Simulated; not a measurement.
# The substitutional impurity Y_Mg in MgO (Fm-3m) at charge +1, part 2 of 2

How does the lattice of MgO (Fm-3m) respond to Y_Mg at charge +1, and which states lie at the filling edge? The model is a cell of 54 host atoms with 1 Mg taken out and 1 Y put in.

Plane-wave PAW DFT, r2SCAN; relaxation and single points of a defect supercell at fixed charge in a uniform background.

So far: Set-up; Geometry, r2SCAN.

**3. Single point on the relaxed structure**

Level of this step: plane-wave PAW DFT, r2SCAN; single point of a charged defect supercell on the structure relaxed with r2SCAN; PAW set soft_1.

The relaxed structure is kept and the sampling changed to a 2×2×2 shifted mesh. This run also reports how far each state near the gap is spread.

The sampling is now a 2×2×2 shifted mesh.

Input file qp1.point/input.yaml:

```yaml
crystal:
  checkpoint: "../qp1.relax.run"
  host: checkpoint
total_charge: 1
basis:
  ecutwfc: 500
  xc_grid: 2
hamiltonian:
  xc: r2scan
  pseudopotentials: { kind: paw, paw: { folder: soft_1 } }
kpoints:
  mp_grid: { grid: [2, 2, 2], shift: [0.5, 0.5, 0.5] }
scf:
  occupations: { method: fermi_dirac, width: 0.01 }
  max_iter: 100
output:
  forces: true
  eigenvalues: true
  charged_corrections:
    epsilon: 3.24
    static_epsilon: 10.37
    defect_position: [0.666667, 0.666667, 0.333333]
  eigenstates: { localisation: true }
  populations: true
  band_densities: [{ bands: [v1, v1] }, { bands: [c1, c1] }]
  write_density: true
  write_potential: true
  volumetric_format: npy
  elf: true
checkpoint:
  read: "../qp1.relax.run"
  write: "../qp1.point.run"
  compress: false
  write_wavefunctions: false
  write_every: 100000
```

Command:

```sh
dft run input.yaml --threads 4 --pin off --max-ram 7536MiB --backend cpu --events-out ev --progress --plain --runs-dir out
```

Numbers of over 12 decimals in the logs are rounded to 6 here.

The log of the run:

```text
[...]
crystal.checkpoint: the structure is that of <dir>, a `relax` run, at its step 5: its result, under r2scan at a charge of 1 e; 54 atoms read, 0 with a starting moment; crystal.structure_sha256 for this input is
[...]
Crystal: 54 atoms, lattice volume = 502.776 Å³
Basis set: ecut = 500 eV, 12675 PW (Γ), exchange–correlation on 144×144×144 points (8 copies of the dense FFT grid, shifted against one another)
Bands: 270, of which v1, the nominal top of the filled ones, is band 216 counted from 1 (215 counted from 0)
Symmetry: 1 space group operations
[...]
k-points: 4 of 8 (time reversal used)
[...]
Stability of the state it starts from, as read at its close in the unpolarized treatment: not read negative (Ritz values of 1 − χ₀K, real part plus size of imaginary part, from 0.94 to 1.3, by its mixing steps under no symmetry)
[...]
SCF iter   6: F=-69399.173289 eV  HF=-69399.173289 eV  |F-HF|=2.56e-8  |Δ(HF+E_count)|=   3.29e-7  Δρ=4.77e-6  dr2=5.93e-8  dr2_τ=1.68e-8  ethr=2.31e-11  ⟨swp⟩=8.8  Hψ=7021  notcnv=0
SCF 1 converged in 6 iterations: F = -69399.173289 eV  dr2 = 5.93e-8
[...]
SCF converged after 6 iterations
Free energy (F): -69399.173289 eV
[...]
Internal energy: -69399.173289 eV  (E = F + TS)
E sigma→0 (E₀):  -69399.173289 eV
Fermi energy:    11.137358 eV
[...]
--- Forces (eV/Å), atoms counted from 1 ---
  atom   1  Mg     0.00179915     0.00234016    -0.00932395
  atom   2  O      0.00453984     0.00499637     0.00301263
  [... 18 atoms left out ...]
  atom  21  Mg    -0.00105778     0.00092085    -0.00019058
  [... 6 atoms left out ...]
  atom  28  O     -0.01583827    -0.01603179    -0.03589657
  [... 3 atoms left out ...]
  atom  32  O     -0.01547050    -0.03589632    -0.01566418
  atom  33  Mg    -0.00505843     0.00867299     0.00836485
  atom  34  O      0.03782905     0.01618812     0.01644633
  atom  35  Mg    -0.00197636     0.00095829     0.00164531
  [... 8 atoms left out ...]
  atom  44  O     -0.03644203    -0.01526024    -0.01539477
  [... 1 atom left out ...]
  atom  46  O      0.01431926     0.03834223     0.01534057
  [... 3 atoms left out ...]
  atom  50  O      0.01472465     0.01557420     0.03702387
  atom  51  Y     -0.00183182     0.00096539     0.00054980
  [... 3 atoms left out ...]
  max |Σ_I F_I| component: 1.50e-2 eV/Å
--- Charged-cell corrections in eV (Makov–Payne, q = +1.000 e, ε = 3.240 of the electrons, 10.370 with the ions) ---
[...]
E_corr1          = +0.807157  (monopole, q²α_M/2εL)
  F Makov-Payne    = n/a  (the rows are of the electrons' constant alone; dft place-levels tells what screens the charge)
[...]
--- Band table (eV) ---
[...]
[... further k-points left out ...]
--- Löwdin populations: 54 sites ---
  site symbol       q [e]
     0     Mg      8.4303
     1      O      7.4223
  [... 18 atoms left out ...]
    20     Mg      8.4180
  [... 6 atoms left out ...]
    27      O      7.2224
  [... 3 atoms left out ...]
    31      O      7.2224
    32     Mg      8.4181
    33      O      7.2223
    34     Mg      8.4180
  [... 8 atoms left out ...]
    43      O      7.2224
  [... 1 atom left out ...]
    45      O      7.2224
  [... 3 atoms left out ...]
    49      O      7.2224
    50      Y     10.2582
  [... 3 atoms left out ...]
  spilling = 0.008183 (of n_electrons = 432.000000)
--- Band densities, each state counted as filled ---
  window                                       electrons  max residual (eV)  cut levels
  bands: [v1, v1]                               2.000000            8.6e-10           1
  bands: [c1, c1]                               2.000000             7.7e-5           0
```

The job ended after 50 s (4 threads of Arm Neoverse V2, shared host; peak memory 3.4 GiB; 3.3 min of CPU time).

The column dr2 measures how far the density is from self-consistency, as an energy; F and HF (Harris–Foulkes) agree once it is small.

Under r2SCAN at a 2×2×2 shifted mesh the largest force component on this structure is 0.04 eV/Å.

From eigenstates.tsv, first k-point; energies on the run's zero. The participation number counts the atoms that a state is spread over, of 54; bands count from 0.

| spin | band | energy (eV) | occupation | participation | largest share on | share |
| --- | --- | --- | --- | --- | --- | --- |
| both | 210 | 7.540 | 2.00 | 21.4 | O42 | 0.06 |
| both | 211 | 7.621 | 2.00 | 29.0 | O12 | 0.05 |
| both | 212 | 7.701 | 2.00 | 27.1 | O42 | 0.06 |
| both | 213 | 7.701 | 2.00 | 27.1 | O12 | 0.06 |
| both | 214 | 8.003 | 2.00 | 29.0 | O26 | 0.04 |
| both | 215 | 8.003 | 2.00 | 29.0 | O52 | 0.04 |
| both | 216 | 14.265 | 0.00 | 53.3 | O26 | 0.02 |
| both | 217 | 14.952 | 0.00 | 3.6 | Y51 | 0.51 |
| both | 218 | 14.971 | 0.00 | 3.5 | Y51 | 0.52 |
| both | 219 | 14.971 | 0.00 | 3.5 | Y51 | 0.52 |
| both | 220 | 16.198 | 0.00 | 52.7 | O8 | 0.02 |

Under r2SCAN at the first k-point of a 2×2×2 shifted mesh, the highest filled state is spread over 29 of 54 atoms, and the lowest empty one, 6.26 eV above it, is spread over 53 of 54 atoms.

Valence electrons by atom (Löwdin), nearest atoms first, with the excess over far atoms of the same element, which can also hold differences between inequivalent host sites (the log counts sites from 0):

| atom | distance from the centre (Å) | electrons | excess |
| --- | --- | --- | --- |
| Y51 | 0.01 | 10.258 | - |
| O32 | 2.18 | 7.222 | -0.200 |
| O34 | 2.18 | 7.222 | -0.200 |
| O28 | 2.18 | 7.222 | -0.200 |
| O50 | 2.19 | 7.222 | -0.200 |
| O44 | 2.19 | 7.222 | -0.200 |
| O46 | 2.19 | 7.222 | -0.200 |
| Mg21 | 3.03 | 8.418 | -0.014 |

Smooth density of the highest filled band in the ac plane at fractional y = 0.667, through the centre, with atoms of Mg and Y within 0.45 Å of it.

Values in units of 1e-3 Å⁻³, 13 rows by 16 columns, each cell a mean:
```
0.3 0.2 0.7 1.3 0.8 0.3 0.2 0.4 0.9 0.8 0.2 0.1 0.2 0.8 1.0 0.4
0.3 0.5 0.5 1.7 1.7 0.4 0.5 0.3 0.9 1.6 0.6 0.5 0.4 0.5 1.5 0.9
0.6 1.8 1.2 0.4 0.6 0.3 1.1 1.2 0.3 0.6 0.5 0.9 1.4 0.6 0.4 0.5
0.3 1.0 1.2 0.5 0.2 0.3 0.6 1.0 0.5 0.1 0.1 0.3 0.9 0.7 0.2 0.2
0.4 0.2 0.5 0.6 0.3 0.3 0.2 0.2 0.2 0.1 0.3 0.1 0.3 0.4 0.3 0.3
0.2 0.2 0.6 1.5 1.2 0.3 0.1 0.2 0.3 0.4 0.2 0.1 0.1 0.5 0.9 0.4
0.5 1.0 0.5 0.4 0.7 0.3 0.3 0.3 0.1 0.3 0.3 0.3 0.3 0.1 0.4 0.5
0.3 1.1 1.3 0.5 0.1 0.1 0.2 0.4 0.3 0.4 0.6 0.2 0.3 0.3 0.1 0.1
0.2 0.3 0.5 0.5 0.2 0.3 0.1 0.2 0.3 0.4 0.3 0.4 0.4 0.2 0.1 0.2
0.1 0.2 0.8 1.5 0.9 0.2 0.1 0.1 0.3 0.3 0.3 0.6 0.3 0.3 0.4 0.1
0.4 0.6 0.3 0.8 1.0 0.4 0.5 0.3 0.1 0.3 0.2 0.3 0.2 0.2 0.3 0.2
0.5 1.4 1.2 0.4 0.3 0.2 0.6 0.8 0.3 0.1 0.1 0.2 0.4 0.3 0.1 0.1
0.3 0.4 0.6 0.4 0.2 0.5 0.2 0.4 0.4 0.2 0.2 0.2 0.2 0.2 0.2 0.2
```
Columns run along a (8.9 Å), rows up along c (8.9 Å). Atoms in or near the plane, at fractional coordinates: Mg at (0.01, 0.99), Mg at (0.01, 0.33), Mg at (0.00, 0.67), Mg at (0.33, 0.00), Mg at (0.33, 0.33), Mg at (0.33, 0.67), Mg at (0.67, 0.99), Y at (0.67, 0.33), Mg at (0.67, 0.67).

Smooth density of the lowest empty band in the ac plane at fractional y = 0.667, through the centre, with atoms of Mg and Y within 0.45 Å of it.

Ten steps, logarithmic in the rise over the least value, from '0' (0.00 Å⁻³) to '9' (0.15 Å⁻³), each cell a mean:
```
1100010000000000110111110
0000000000000000010011111
1000000010000000100000011
1000000011000000110000001
1000000011100000110000001
0100000001111100000000000
0010000100111100110000000
0001110110111110010000000
0000111000122222000000000
0000011111233333321110000
0000001112344555443210000
0000001112345677654321000
0000001112456788876432110
0000000012457899998643210
0000000002357899999864310
1101110100346899999975420
0100010010235789999986531
0000000000124578999987532
1100000000112457899986532
1110000000011245678776532
1110000000001123456665432
1111000000000112344444321
0111100000000100122332210
0001110010000000001121110
```
Columns run along a (8.9 Å), rows up along c (8.9 Å). Atoms in or near the plane, at fractional coordinates: Mg at (0.01, 0.99), Mg at (0.01, 0.33), Mg at (0.00, 0.67), Mg at (0.33, 0.00), Mg at (0.33, 0.33), Mg at (0.33, 0.67), Mg at (0.67, 0.99), Y at (0.67, 0.33), Mg at (0.67, 0.67).

ELF in the ac plane at fractional y = 0.667, through the centre, with atoms of Mg and Y within 0.45 Å of it. It is the smooth field of the valence electrons, not physical close to the nuclei.

Ten even steps from '0' (0.04) to '9' (0.85), each cell a mean:
```
1220000222200001213000003
2310121012101220132002200
0000133100000231000002320
0010012100100121000100220
0122000000221000001310000
0023100100132001101220001
2001102321011003220010023
1200001213100003112000022
2310000223200001323000003
2210121012101220022002200
0000132100000221000002320
0010012100100000001100220
0122000000210023201210000
0023100100120279851120001
3101102331010299997100023
1210002213000189569500022
2220000222200039879810002
2210121022101104899820100
0000133100000220256510220
0010012100100121001000120
0122000000221000000110000
0023100100132000001220000
2001101331011003320010023
1200001212100003122000022
```
Columns run along a (8.9 Å), rows up along c (8.9 Å). Atoms in or near the plane, at fractional coordinates: Mg at (0.01, 0.99), Mg at (0.01, 0.33), Mg at (0.00, 0.67), Mg at (0.33, 0.00), Mg at (0.33, 0.33), Mg at (0.33, 0.67), Mg at (0.67, 0.99), Y at (0.67, 0.33), Mg at (0.67, 0.67).

From the caveats of place-levels on the r2SCAN run of this state at a 2×2×2 shifted mesh, each cut to its opening words:

- charge +1: it parts from the run at its places by a charge that spreads by about 1.7 Å along one vector (1.3 Å or more is wide), by its potential at epsilon 3.24, taken [...]
- charge +1: its alignment with the host at atomic sites is doubtful: the cell is too small to show whether the defect's potential has decayed: take a larger one

**4. Results**

```json
{"charge": "+1", "total moment": "none, the run has no spin polarisation", "energy gained in the first finished relaxation of this state as set up": "1.64 eV, from the randomly displaced start", "largest displacement from the ideal sites": "0.08 Å", "neighbours of Y51": "O 2.18, O 2.18, O 2.18, O 2.18, O 2.18, O 2.18 Å", "move of Y51 off its site": "0.00 Å", "highest filled state at the first k-point": "spread over 29 of 54 atoms", "lowest empty state at the first k-point": "6.26 eV above it, spread over 53 of 54 atoms"}
```

At charge +1 the cell relaxes by 1.64 eV from its start (a figure that depends in part on that start) in its first finished relaxation; after the last one (r2SCAN) atoms stand up to 0.08 Å from the ideal sites; at the first k-point the highest filled state is spread over 29 of 54 atoms and the lowest empty one lies 6.26 eV above it. place-levels (r2SCAN) holds charge +1 at 0 μB, and puts (+1/0) at 5.68 eV (with band filling) above the valence top, with a gap of 5.68 eV. The energy fell by 1.644 eV from the randomly displaced start; against the sites as typed, O32 ends farthest off, by 0.08 Å, once the mean shift is taken out. Against a neutral run at the same places, place-levels reads the difference in charge as wide (1.75 Å where it is widest against the cell, wide from 1.26 Å); the carrier so read can be that of either run. Keep in mind: the images are only 8.9 Å apart; r2SCAN makes the gap too small and tends to spread out bound carriers.

[Logs are printed without paths, hosts, clocks, repeated set-up lines and the standing remarks that a program may print on its own settings, such as how far it seeks lower states.]

[Hosts, paths, dates, database ids (printed as entryN), source tags and the programs' standing remarks are cut or masked in the printed files.]

[A defect's name tells the site on which it was built; relaxed atoms can leave that site.]

[For some hosts the program warned that the k-mesh of the response run may be too coarse for force constants and the static dielectric constant; such warnings are not shown here.]
